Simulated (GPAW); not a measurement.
**Energy-loss spectra of InP at finite momentum**

What would EELS show for InP at finite q? The cell comes from an older database entry, whose edges can differ from later determinations, mostly by under a per cent.

Program: GPAW 26.7.0. Level of theory: DFT, PBE, plane-wave PAW (GPAW data sets), scalar-relativistic, RPA, finite momentum transfer. Results are calculated unless marked as measured.

Most raw output is cut from this account.

The database entry behind the starting cell differs from later determinations by our own check (0.1 to 0.3 % short, probably kX units), so it need not match the best structure at ambient conditions.

## 1. The structure

Symmetry: F-43m, No. 216, cubic system. The conventional cell has a = 5.861 Å, b = 5.861 Å, c = 5.861 Å, α = 90.00°, β = 90.00°, γ = 90.00°. Nearest to In lie 4 P at 2.54 Å. Nearest to P lie 4 In at 2.54 Å. Farther neighbours are not listed.

## 2. Ground state

The self-consistent density comes first; it also tells whether there is a gap, which decides the occupations and the need for a Drude term.

This step: DFT, PBE, plane-wave PAW (GPAW data sets), scalar-relativistic, ground state (GPAW 26.7.0).

Input file gs.py:

```python
from ase import Atoms
from ase.dft.bandgap import bandgap
from gpaw import GPAW, PW, FermiDirac

atoms = Atoms(['In', 'P'],
              cell=[[0.000000000000, 2.930500000000, 2.930500000000],
                    [2.930500000000, 0.000000000000, 2.930500000000],
                    [2.930500000000, 2.930500000000, 0.000000000000]],
              scaled_positions=[[0.000000000000, 0.000000000000, 0.000000000000],
                                [0.750000000000, 0.750000000000, 0.750000000000]],
              pbc=[True, True, True])
atoms.calc = GPAW(mode=PW(500), xc='PBE', kpts={'size': (7, 7, 7), 'gamma': True},
                  occupations=FermiDirac(0.05), maxiter=150, txt='gs.txt')
print('energy (eV)', atoms.get_potential_energy())
print('Fermi level (eV)', atoms.calc.get_fermi_level())
print('valence electrons', atoms.calc.get_number_of_electrons())
print('gap (eV)', bandgap(atoms.calc, output=None)[0])
print('direct gap (eV)', bandgap(atoms.calc, direct=True, output=None)[0])
atoms.calc.write('gs.gpw')
```

Started as:

```console
> OMP_NUM_THREADS=1 python gs.py
```

Run time: 8.8 s. Hardware: 1 thread of Arm Neoverse V1, shared host; peak memory 0.14 GiB.

Numbers from this step:

| Item | Value |
| --- | --- |
| energy | -8.593 eV |
| Fermi energy | 5.303 eV |
| gap on the k-mesh | 0.7095 eV |
| direct gap on the mesh | 0.7095 eV |
| electrons | 18 |

There is a gap, 0.71 eV on this mesh (points off the mesh can give less).

## 3. Bands for the response

At the fixed density, many empty bands are solved on the mesh of the response, since the spectrum sums over them.

This step: DFT, PBE, plane-wave PAW (GPAW data sets), scalar-relativistic, bands at fixed density (GPAW 26.7.0).

Input file nscf.py:

```python
from ase.dft.bandgap import bandgap
from gpaw import GPAW, FermiDirac

calc = GPAW('gs.gpw').fixed_density(kpts={'size': (10, 10, 10), 'gamma': True}, nbands=41, convergence={'bands': 35},
                                    occupations=FermiDirac(0.001), txt='nscf.txt')
print('gap (eV)', bandgap(calc, output=None)[0])
print('direct gap (eV)', bandgap(calc, direct=True, output=None)[0])
print('top band over the Fermi level (eV)', min(calc.get_eigenvalues(kpt=k)[34] for k in range(len(calc.get_ibz_k_points()))) - calc.get_fermi_level())
calc.write('full.gpw', mode='all')
```

Started as:

```console
> OMP_NUM_THREADS=1 python nscf.py
```

Wall time 87 s (1 thread); peak memory 0.2 GiB.

## 4. Loss at finite momentum

The inverse dielectric function at finite momentum is what electrons and inelastic X-rays measure.

This step: DFT, PBE, plane-wave PAW (GPAW data sets), scalar-relativistic, RPA, finite momentum transfer (GPAW 26.7.0).

Input file eels.py:

```python
import numpy as np
from gpaw.response.df import DielectricFunction

df = DielectricFunction('full.gpw', frequencies={'type': 'nonlinear', 'domega0': 0.03, 'omega2': 8},
                        ecut=60,
                        eta=0.15,
                        nbands=35,
                        txt='df.txt')
for i, q_c in enumerate([[0.1000000000, 0.0000000000, 0.0000000000], [0.2000000000, 0.0000000000, 0.0000000000], [0.5000000000, 0.0000000000, 0.0000000000]]):
    df.get_eels_spectrum(xc='RPA', q_c=np.array(q_c), filename=f'eels_{i}.csv')
```

Started as:

```console
> OMP_NUM_THREADS=1 python eels.py
```

The job ended after 46 s (1 thread; peak memory 0.3 GiB).

Read-outs, printed or worked out from the files:

- centre of weight of the strongest loss peak in the window: 14.33 eV

The momentum lies along (-0.58, 0.58, 0.58); shown as far as the bands summed reach, 29 eV; sum at mesh points, not converged in k. The loss function −Im 1/ε(q,E) by energy loss; read off at these points:

```csv
energy loss (eV),q = 0.19 Å⁻¹,q = 0.37 Å⁻¹,q = 0.93 Å⁻¹
0.0,0,0,0
1.0,0.00274,0.00182,0.00105
2.0,0.0208,0.00591,0.00268
3.0,0.0414,0.0255,0.00930
4.0,0.0611,0.0630,0.0220
5.0,0.0889,0.0791,0.0509
6.0,0.124,0.109,0.0825
7.0,0.159,0.170,0.0930
8.0,0.234,0.245,0.179
9.0,0.327,0.280,0.190
10.0,0.425,0.464,0.251
11.0,0.583,0.560,0.382
12.0,0.982,0.892,0.401
13.0,1.63,1.28,0.481
14.0,2.50,2.00,0.707
14.6,2.54,2.21,0.739
14.7,2.48,2.23,0.771
15.0,2.26,2.16,0.836
16.0,1.22,1.45,1.12
17.0,1.25,1.33,1.16
17.6,1.26,1.36,1.36
18.0,1.05,1.08,1.20
19.0,0.988,1.09,1.16
20.0,0.973,1.02,1.29
21.0,0.725,0.755,1.08
22.0,0.539,0.560,0.927
23.0,0.518,0.543,0.758
24.0,0.377,0.396,0.548
25.0,0.402,0.409,0.533
26.0,0.429,0.417,0.539
27.0,0.381,0.374,0.456
28.0,0.333,0.334,0.412
29.0,0.241,0.247,0.296
```

The loss function −Im 1/ε(q,E) (q = 0.19 Å⁻¹) has its highest peak at 14.6 eV.

## 5. Summary of results

```json
{
 "centre of weight of the strongest loss peak in the window (loss at finite momentum, q = 0.19 per Å)": "14.3 eV"
}
```

In words: At q = 0.19 Å⁻¹ the loss function has distinct maxima near 14.5 eV and 17.1 eV. Heights and fine structure depend on the k-mesh and the broadening typed. The window ends at 29 eV, and stronger loss can lie above it. Excitons are missing, and the PBE gap sets the onset of loss too low as a rule.

[Machine, clock and banner lines and Python warnings are left out of the logs.]

[Logs are printed without paths, hosts, clocks, repeated set-up lines and the standing remarks that a program may print on its own settings, such as how far it seeks lower states.]

[Hosts, paths, dates, database ids (printed as entryN), source tags and the programs' standing remarks are cut or masked in the printed files.]
